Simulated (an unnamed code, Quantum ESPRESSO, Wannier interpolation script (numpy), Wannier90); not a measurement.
# Berry curvature and Hall response of TiCo

How large a transverse current does the Berry curvature of TiCo drive, and how does it follow the filling?

Main program and level: unnamed code; PBE, plane waves, spinors with spin–orbit coupling; Wannier interpolation.

This is a report of a sequence of runs, with most program output left out.

## (1) Starting point

Symmetry: Pm-3m, No. 221, cubic system. The conventional cell has a = 2.986 Å, b = 2.986 Å, c = 2.986 Å, α = 90.00°, β = 90.00°, γ = 90.00°. Nearest to Ti lie 8 Co at 2.59 Å. Co has 8 Ti at 2.59 Å nearest. Farther neighbours are not listed.

The cell is taken from the Materials Project. The cell comes from a database of computed structures and need not be a phase that has been made.

## (2) The state with spin–orbit coupling

Without spin–orbit coupling the anomalous Hall conductivity of a collinear magnet vanishes, so the run uses two-component states. It also sets the energy scale for the windows of the Wannier step. With the coupling on, the direction of the moments lowers the symmetry and decides which components may be finite. A path through the zone is solved too, as a test for the model.

Starting order: parallel moments, majority spin along (0.00, 0.00, 1.00).

File input.yaml:

```yaml
crystal:
  lattice:
    - [2.98611099, 0.0, 0.0]
    - [0.0, 2.98611099, 0.0]
    - [0.0, 0.0, 2.98611099]
  atoms:
    - { symbol: Ti, position: [0.0, 0.0, 0.0] }
    - { symbol: Co, position: [0.5, 0.5, 0.5], spin: 2.0, spin_axis: [0.0, 0.0, 1.0] }
kpoints:
  mp_grid: { grid: [10, 10, 10] }
  band_path:
    path:
      - [0.0, 0.0, 0.0]
      - [0.0, 0.5, 0.0]
      - [0.5, 0.5, 0.0]
      - [0.0, 0.0, 0.0]
      - [0.5, 0.5, 0.5]
      - [0.0, 0.5, 0.0]
    npoints: 15
scf:
  occupations: { method: fermi_dirac, width: 0.05 }
  n_extra_bands: 25
  max_iter: 120
hamiltonian:
  xc: pbe
  pseudopotentials: { kind: nc_fr }
magnetization:
  noncollinear: true
  spin_orbit: true
basis:
  ecutwfc: "700 eV"
output:
  write_bands: true
  eigenvalues: true
checkpoint:
  write: ck
```

Command:

```console
$ dft run input.yaml --threads 2 --pin off --max-ram 6144MiB --backend cpu --events-out ev --progress --plain --runs-dir out
```

It took 66 s on 2 threads of Arm Neoverse V2, shared host; peak memory 0.64 GiB; 2.2 min of CPU time.

Numbers from this step:

```
Fermi energy  : 16.94 eV
magnetization : 0.8768 μB
```

Spin moment about the atom, smooth weight 0.5 Å wide by atom:

```
atom  x (μB)  y (μB)  z (μB)   size
 Ti1   0.000   0.000  -0.038  0.038
 Co2   0.000   0.000   0.926  0.926
```

The run ends ferromagnetic, in the typed pattern.

The cutoff lies under the one recommended for these potentials, to save time; total energies need not be converged at it.

## (3) The Wannier set

Hall sums need up to millions of k-points, far too many to solve directly. Wannier functions carry the Hamiltonian from a coarse mesh to any point. States in the frozen window are kept exactly on the mesh, and the wide outer window gives the s and p orbitals states to project on.

Trial orbitals: Ti 4s, Ti 4p, Ti 3d, Co 4s, Co 4p and Co 3d (36 spinor functions). The windows are counted from the Fermi energy of the run before: outer to 44.3 eV above it, frozen to 3.0 eV.

input.yaml, the sections that differ from step 2:

```yaml
kpoints:
  mp_grid: { grid: [10, 10, 10] }
checkpoint:
  read: ck
  post_process_only: true
output:
  wannier:
    kmesh: [5, 5, 5]
    projections:
      - { species: Ti, l: s, shell: 4 }
      - { species: Ti, l: p, shell: 4 }
      - { species: Ti, l: d, shell: 3 }
      - { species: Co, l: s, shell: 4 }
      - { species: Co, l: p, shell: 4 }
      - { species: Co, l: d, shell: 3 }
    seedname: w
    disentanglement:
      window: [9.0, 61.23]
      frozen_window: [9.0, 19.94]
      conv_tol: 1.0e-07
      mix: 1.0
    minimise: true
    conv_tol: 1.0e-05
    max_iter: 1500
    write_tb: true
    ahc: { kmesh: [15, 15, 15], sigma_tolerance_s_per_cm: 10.0 }
# crystal, scf, hamiltonian, magnetization, basis: as in step 2
```

Wall time 2.3 min (2 threads); peak memory 1.1 GiB.

Read from the output:

| Quantity | Value |
| --- | --- |
| gauge-invariant spread | 24.09 Å² |
| total spread | 29.55 Å² |
| line searches of the spread | 33 |
| subspace iterations | 53 |
| mean miss of frozen states between mesh points | 0.001613 eV |

w.ahc.toml

```text
mesh = [15, 15, 15]
sigma_tolerance_s_per_cm = 10.0
# the errors of sigma are of its sum over the zone: they say nothing of the Wannier model that is summed
dis_n_iter = 53
dis_converged = true
minimise_n_iter = 33
minimise_converged = true
minimise_end = "settled"
b_vectors_match_mmn = true
fermi_source = "scf-mesh"

[[fermi]]
fermi_ev = 16.9379
sigma_source = "wannier-interpolation"
sigma_s_per_cm = [-5.5718, 4.2337, 78.0712]

[fermi.scan]
fermi_ev = 16.9379
bz_sum = "stratified"
sigma_s_per_cm = [-5.5718, 4.2337, 78.0712]
sigma_error_s_per_cm = [4.6926, 4.6841, 4.6958]
stratified_sigma_s_per_cm = [-5.5718, 4.2337, 78.0712]
stratified_standard_error_s_per_cm = [4.6926, 4.6841, 4.6958]
near_crossing_error_s_per_cm = 9.9852
filled_states_min_max = [10, 15]
cells_refined = 287

[fermi.scan.terms_ang2]
omega_bar = [0.0000, 0.0000, 0.0000]
d_a = [-0.0009, -0.0006, 0.0029]
d_d = [0.0070, -0.0040, -0.0884]
```

The run warns that some states missed the solver's threshold; the test on the path below shows whether that reached the model.

## (4) Interpolation on dense meshes

Now the model is summed over the zone. Several meshes show the convergence; the finer ones use the symmetry of the state to skip equivalent points.

A script picks the subspace from the projections, lowers the spread by a short descent, and takes spin and orbital operators from the orthonormalised projections. Pairs of states closer than 0.02 eV are damped in the spin and orbital sums (the key broadening serves the optics alone). Meshes are rounded to multiples of the Wannier mesh, and the results are averaged over the point group, which imposes its zeros and equalities. The tops of the windows are set anew from the energies on the Wannier mesh. Vectors are given as (σ_yz, σ_zx, σ_xy). The axis is that of the majority spin, which the programs print as a positive magnetization (up less down electrons); the magnetic moment of electrons points against their spin, so papers that count along it give the other sign.

File berry.in:

```
seed = w
model = projections
fermi_energy = 16.93799
temperature = 100
threads = 2
electrons = 13
moments = 0.000 -0.000 -0.038  -0.000 -0.000 0.926
meshes = 20 20 20  40 40 40  60 60 60
reduce_mesh = true
outer_window = 9.0 60.10
frozen_window = 9.0 19.94
subspace_iterations = 15
spread_steps = 150
start = atomic
broadening = 0.1
plane = -0.0 -0.5 -0.5  0 1 0  0 0 1
plane_points = 61
node_window = 0.2
node_mesh = 14
tight_binding_limit = true
bands_file = bands.tsv
path = 0 0 0  0 0.5 0  0.5 0.5 0  0 0 0  0.5 0.5 0.5  0 0.5 0
check_window = 1.5
```

Command:

```console
$ python berry.py berry.in
```

Wall time 91 s (2 threads); peak memory 0.57 GiB; 2.6 min of CPU time.

The model follows the run's bands within 1.5 eV of the Fermi energy to 38 meV r.m.s. and 178 meV at worst, inside the 50 and 400 meV that were set as limits.

Wannier model against the run's bands. Electronic bands along the path, in eV, zero at the Fermi level of the self-consistent run; # counts the bands kept:

```csv
point,#10,#11,#12,#13,#14,#15,#16,#17
Γ,-1.35,-1.31,-1.28,0.48,0.48,1.03,1.03,2.76
0.47 of the way,-1.44,-1.43,-1.10,-0.01,0.37,0.57,1.23,1.76
X,-1.57,-1.56,-1.07,-0.79,-0.71,-0.66,0.56,0.65
0.53 of the way,-1.64,-1.31,-1.17,-0.96,0.27,0.54,0.61,1.16
M,-0.74,0.06,0.41,0.57,0.58,0.61,0.62,1.33
0.47 of the way,-2.03,-1.73,-1.43,0.18,0.56,0.62,0.69,0.74
Γ,-1.35,-1.31,-1.28,0.48,0.48,1.03,1.03,2.76
0.47 of the way,-1.97,-1.95,-1.90,0.55,0.55,1.09,1.10,1.68
R,-2.06,-2.05,-2.05,-1.42,-1.42,0.21,0.21,3.28
0.47 of the way,-2.01,-1.49,-1.49,-1.06,-0.14,0.28,0.51,1.43
X,-1.57,-1.56,-1.07,-0.79,-0.71,-0.66,0.56,0.65
```

The same for DFT:

```csv
point,#10,#11,#12,#13,#14,#15,#16,#17
Γ,-1.35,-1.31,-1.28,0.48,0.48,1.03,1.03,2.76
X,-1.59,-1.58,-1.03,-0.81,-0.72,-0.68,0.57,0.65
M,-0.79,0.18,0.36,0.49,0.50,0.54,0.55,1.30
Γ,-1.35,-1.31,-1.28,0.48,0.48,1.03,1.03,2.76
R,-2.09,-2.09,-2.08,-1.38,-1.38,0.26,0.26,3.31
X,-1.59,-1.58,-1.03,-0.81,-0.72,-0.68,0.57,0.65
```

On the meshes from coarse to fine the Hall conductivity along the spin axis at 100 K reads 61, 23 and 80 S/cm. The last step changes it by about 71 %, so the sum is not converged.

On the meshes from coarse to fine the spin Hall component z:xy at 100 K reads 46, 60 and 33 (hbar/e) S/cm. The last step changes it by about 83 %, so the sum is not converged.

T = 100 K, mesh [60, 60, 60]. The anomalous Hall conductivity, xy by shift of the Fermi energy, zero at the neutral filling:

shift of the Fermi energy (eV), anomalous Hall conductivity, xy (S/cm) and a bar from the least value:
```
    -1.50        254 ######################
    -1.35         45 ###################
    -1.20       -332 ##############
    -1.05      -1345 
    -0.95       -712 #########
    -0.80        -66 ##################
    -0.65        -70 ##################
    -0.50       -120 #################
    -0.35       -157 #################
    -0.20        -62 ##################
    -0.05         73 ####################
     0.00         80 ####################
     0.05        116 ####################
     0.20         92 ####################
     0.35        806 ##############################
     0.50        369 ########################
     0.65        150 #####################
     0.80         58 ####################
     0.95        232 ######################
     1.05         19 ###################
     1.20         95 ####################
     1.35        199 ######################
     1.50         15 ###################
```

T = 100 K, mesh [60, 60, 60]. Table of spin Hall conductivity, z:xy by shift of the Fermi energy, zero at the neutral filling:

shift of the Fermi energy (eV), spin Hall conductivity, z:xy ((hbar/e) S/cm) and a bar from the least value:
```
    -1.50        273 ##################
    -1.35         99 ##########
    -1.20        234 ################
    -1.05        534 ##############################
    -0.95        432 #########################
    -0.80        132 ############
    -0.65        116 ###########
    -0.50        101 ##########
    -0.35        110 ###########
    -0.20         62 ########
    -0.05         19 ######
     0.00         33 #######
     0.05         16 ######
     0.20         26 #######
     0.35        197 ###############
     0.50        151 ############
     0.65         88 ##########
     0.80         12 ######
     0.95         86 #########
     1.05         28 #######
     1.20         -7 #####
     1.35       -119 
     1.50        -39 ####
```

Sign(Ω) log10(1 + |Ω|/Å²), Ω along z of the filled states over k along [0.0, 1.0, 0.0] and k along [0.0, 0.0, 1.0].

Values, 12 rows by 16 columns, each cell a mean:
```
 0.008  0.046  0.020  0.012  0.008 -0.005 -0.077 -0.170 -0.170 -0.077 -0.005  0.008  0.012  0.020  0.046  0.008
 0.259  0.051  0.024  0.015 -0.005 -0.076 -0.147 -0.164 -0.164 -0.147 -0.076 -0.005  0.015  0.024  0.051  0.259
 0.066  0.017 -0.003 -0.011 -0.028 -0.062 -0.079 -0.070 -0.070 -0.079 -0.062 -0.028 -0.011 -0.003  0.017  0.066
 0.030 -0.016 -0.111 -0.028 -0.028 -0.021 -0.007 -0.003 -0.003 -0.007 -0.021 -0.028 -0.028 -0.111 -0.016  0.030
 0.048  0.007 -0.007 -0.012 -0.009 -0.002  0.000  0.000  0.000  0.000 -0.002 -0.009 -0.012 -0.007  0.007  0.048
 0.045  0.035  0.026  0.003  0.005  0.000  0.000  0.000  0.000  0.000  0.000  0.005  0.003  0.026  0.035  0.045
 0.045  0.035  0.026  0.003  0.005  0.000  0.000  0.000  0.000  0.000  0.000  0.005  0.003  0.026  0.035  0.045
 0.048  0.007 -0.007 -0.012 -0.009 -0.002  0.000  0.000  0.000  0.000 -0.002 -0.009 -0.012 -0.007  0.007  0.048
 0.030 -0.016 -0.111 -0.028 -0.028 -0.021 -0.007 -0.003 -0.003 -0.007 -0.021 -0.028 -0.028 -0.111 -0.016  0.030
 0.066  0.017 -0.003 -0.011 -0.028 -0.062 -0.079 -0.070 -0.070 -0.079 -0.062 -0.028 -0.011 -0.003  0.017  0.066
 0.259  0.051  0.024  0.015 -0.005 -0.076 -0.147 -0.164 -0.164 -0.147 -0.076 -0.005  0.015  0.024  0.051  0.259
 0.008  0.046  0.020  0.012  0.008 -0.005 -0.077 -0.170 -0.170 -0.077 -0.005  0.008  0.012  0.020  0.046  0.008
```
Columns: k along [0.0, 1.0, 0.0] from -0.5 to 0.5; rows upwards: k along [0.0, 0.0, 1.0] from -0.5 to 0.5.

Touching points found near the Fermi energy:

| k1 | k2 | k3 | lower band of the model | E - EF (eV) | Chern number (0: line or unresolved) |
| --- | --- | --- | --- | --- | --- |
| 0 | -0.1346 | -0.352 | 13 | -0.085 | 0 |
| -0.1346 | 0 | -0.352 | 13 | -0.085 | 0 |
| -0.5 | 0.5 | -0.104 | 11 | 0.064 | -2 |
| 0 | -0.352 | -0.1346 | 13 | -0.085 | 0 |
| -0.352 | 0 | -0.1346 | 13 | -0.085 | 0 |
| -0.0909 | -0.3633 | 0 | 14 | -0.112 | 0 |
| -0.3633 | -0.0909 | 0 | 14 | -0.112 | 0 |
| 0 | -0.352 | 0.1346 | 13 | -0.085 | 0 |
| -0.352 | 0 | 0.1346 | 13 | -0.085 | 0 |
| 0.352 | 0 | 0.1346 | 13 | -0.085 | 0 |
| 0 | 0.352 | 0.1346 | 13 | -0.085 | 0 |
| -0.1346 | 0 | 0.352 | 13 | -0.085 | 0 |
| 0 | -0.1346 | 0.352 | 13 | -0.085 | 0 |
| 0.352 | 0 | -0.1346 | 13 | -0.085 | 0 |
| 0 | 0.352 | -0.1346 | 13 | -0.085 | 0 |
| 0.1346 | 0 | -0.352 | 13 | -0.085 | 0 |
| 0 | 0.1346 | -0.352 | 13 | -0.085 | 0 |

Lorentzian half width 0.1 eV; sound only where both levels lie in the frozen window. Interband conductivity against photon energy:

| photon energy (eV) | Re xx = Re yy (S/cm) | Re zz (S/cm) | Re xy (S/cm) | Im xy (S/cm) |
| --- | --- | --- | --- | --- |
| 0.0000 | 1207 | 1191 | 18 | 0 |
| 0.2500 | 1886 | 1880 | -1 | 15 |
| 0.5000 | 2649 | 2648 | -14 | 20 |
| 0.7500 | 2578 | 2577 | -30 | 11 |
| 1.0000 | 3048 | 3046 | -26 | -13 |
| 1.2500 | 3481 | 3481 | -4 | -13 |
| 1.5000 | 3702 | 3701 | 4 | 11 |
| 1.7500 | 5080 | 5077 | -18 | 19 |
| 2.0000 | 6171 | 6160 | -21 | 7 |
| 2.2500 | 7225 | 7237 | -11 | 26 |
| 2.5000 | 9256 | 9264 | -47 | 70 |
| 2.7500 | 10475 | 10479 | -135 | 43 |
| 3.0000 | 9743 | 9729 | -168 | -118 |
| 3.2500 | 9012 | 9013 | -31 | -178 |
| 3.5000 | 8725 | 8720 | 66 | -129 |
| 3.7500 | 9668 | 9673 | 99 | -47 |
| 4.0000 | 10345 | 10361 | 23 | 26 |
| 4.2500 | 8990 | 8972 | -42 | -77 |
| 4.5000 | 7908 | 7912 | 115 | -113 |
| 4.7500 | 7957 | 7978 | 108 | 54 |
| 5.0000 | 6754 | 6740 | 17 | 51 |
| 5.2500 | 5089 | 5086 | -1 | 17 |
| 5.5000 | 4348 | 4349 | 2 | 9 |
| 5.7500 | 3729 | 3727 | 7 | 11 |
| 6.0000 | 3074 | 3074 | -3 | 8 |

## (5) A second gauge

The Hall conductivity doesn't hang on the choice of functions if both span the same states, so a second set is a check.

File berry.in:

```
seed = w
model = tb_file
fermi_energy = 16.93799
temperature = 100
threads = 2
electrons = 13
moments = 0.000 -0.000 -0.038  -0.000 -0.000 0.926
meshes = 20 20 20  40 40 40
all_quantities = false
reduce_mesh = true
bands_file = bands.tsv
path = 0 0 0  0 0.5 0  0.5 0.5 0  0 0 0  0.5 0.5 0.5  0 0.5 0
check_window = 1.5
```

Command:

```console
$ python berry.py berry.in
```

Elapsed: 11 s, on 2 threads; peak memory 0.4 GiB.

Numbers from this step:

```yaml
miss_along_the_path_near_the_fermi_energy_r_m_s: 0.03549 eV
total_spread: 29.55 Å²
```

On the same mesh the Hall value goes from 23.0 to 46.6 S/cm, a change of 103 %, on a mesh that isn't converged, so noise and choice aren't told apart. The Nernst value goes from 0.18 to -1.2 A/(m K).

## (6) A variant

One choice of the model is changed to see whether the results hang on it: neither subspace iterations nor spread descent (projections alone).

berry.in, as its differences from that of step 5:

```diff
@@ -1,3 +1,3 @@
 seed = w
-model = tb_file
+model = projections
 fermi_energy = 16.93799
@@ -8,4 +8,9 @@
 meshes = 20 20 20  40 40 40
-all_quantities = false
 reduce_mesh = true
+outer_window = 9.0 60.10
+frozen_window = 9.0 19.94
+start = atomic
+broadening = 0.1
+spread_steps = 0
+subspace_iterations = 0
 bands_file = bands.tsv
```

Command:

```console
$ python berry.py berry.in
```

Elapsed: 26 s, on 2 threads; peak memory 0.56 GiB.

This step gave:

```
gauge-invariant spread                             : 28 Å²
miss along the path near the Fermi energy, r.m.s.  : 0.07604 eV
miss along the path near the Fermi energy, largest : 0.5842 eV
total spread                                       : 50.80 Å²
```

The miss along the path goes from 38 to 76 meV r.m.s. That is beyond the limits, so its sums don't count.

## (7) A changed input

The frozen window is ended under the Fermi energy on purpose, to show what it protects.

berry.in, as its differences from that of step 6:

```diff
@@ -10,7 +10,7 @@
 outer_window = 9.0 60.10
-frozen_window = 9.0 19.94
+subspace_iterations = 15
+spread_steps = 150
 start = atomic
 broadening = 0.1
-spread_steps = 0
-subspace_iterations = 0
+frozen_window = 9.0 16.44
 bands_file = bands.tsv
```

Command:

```console
$ python berry.py berry.in
```

The job ended after 36 s (2 threads; peak memory 0.57 GiB; 59 s of CPU time).

Numbers from this step:

- gauge-invariant spread: 23.93 Å²
- miss along the path near the Fermi energy, r.m.s.: 0.1434 eV
- miss along the path near the Fermi energy, largest: 0.4170 eV
- total spread: 38.83 Å²

The miss along the path goes from 38 to 143 meV r.m.s. This model isn't held to the run's states at the Fermi energy, so its sums don't count.

## (8) What came out

```
state                                                     : ferromagnetic
anomalous Hall conductivity at 100 K (yz, zx, xy)         : 0, 0, 80 S/cm
anomalous Nernst conductivity at 100 K                    : 0, 0, -0.03 A/(m K), in doubt
spin Hall conductivity z:xy (spin:current,field) at 100 K : 33 (hbar/e) S/cm
Wannier functions                                         : 36, miss along the path 38 meV r.m.s. near the Fermi energy
```

**Reading.** At 100 K the intrinsic Hall conductivity along the spin axis is 80 S/cm (in doubt, see below). The spin Hall conductivity z:xy is 33 (hbar/e) S/cm (in doubt, see below). In doubt: the Hall value (not converged in the mesh), the Nernst value (not converged in the mesh) and the spin Hall value (not converged in the mesh; on the coarsest mesh the averaging over the point group removed a part that isn't small against it). A shift of the Fermi energy by ±0.1 eV moves the largest component between -32.8 and 203 S/cm, so doping, disorder or another functional can change it much. The curvature on the map reaches about 5.5 Å². The search found 1 touching points with a Chern number within 0.2 eV of the Fermi energy; their charges sum to -2, so the list is not whole. The program's own scan, at 0 K and at its own Fermi energy (+6 meV from the script's), gives (-6, 4, 78) S/cm (its stated error, up to 4.7, counts the sum alone), 17 S/cm from the script's 0 K value on the finest mesh. The script's fixed mesh converges poorly at 0 K, and the two use different Wannier functions. In the results only the spin Hall component with the spin along the moments is given; where spin–orbit splittings are small, it also hangs on the damping of close pairs (0.02 eV here). Only the intrinsic part is computed; wherever there are carriers, scattering adds side-jump and skew parts of either sign. The typed magnetic state was kept; it was not shown to be the lowest, and a real sample may order otherwise. The cell comes from a database of computed structures and need not be a phase that has been made.

[Logs and program files are shortened in this print: banners, set-up blocks, solver, clock and traceback lines can be left out without a mark of their own.]

[Logs are printed without paths, hosts, clocks, repeated set-up lines and the standing remarks that a program may print on its own settings, such as how far it seeks lower states.]

[Hosts, paths, dates, database ids (printed as entryN), source tags and the programs' standing remarks are cut or masked in the printed files.]

[Where a cell is said to come from a database of computed structures, the database is the Materials Project.]

[Lattice constants of own cells that a recipe calls measured were typed without a cited source.]

[This study's Quantum ESPRESSO runs used version 7.5.]
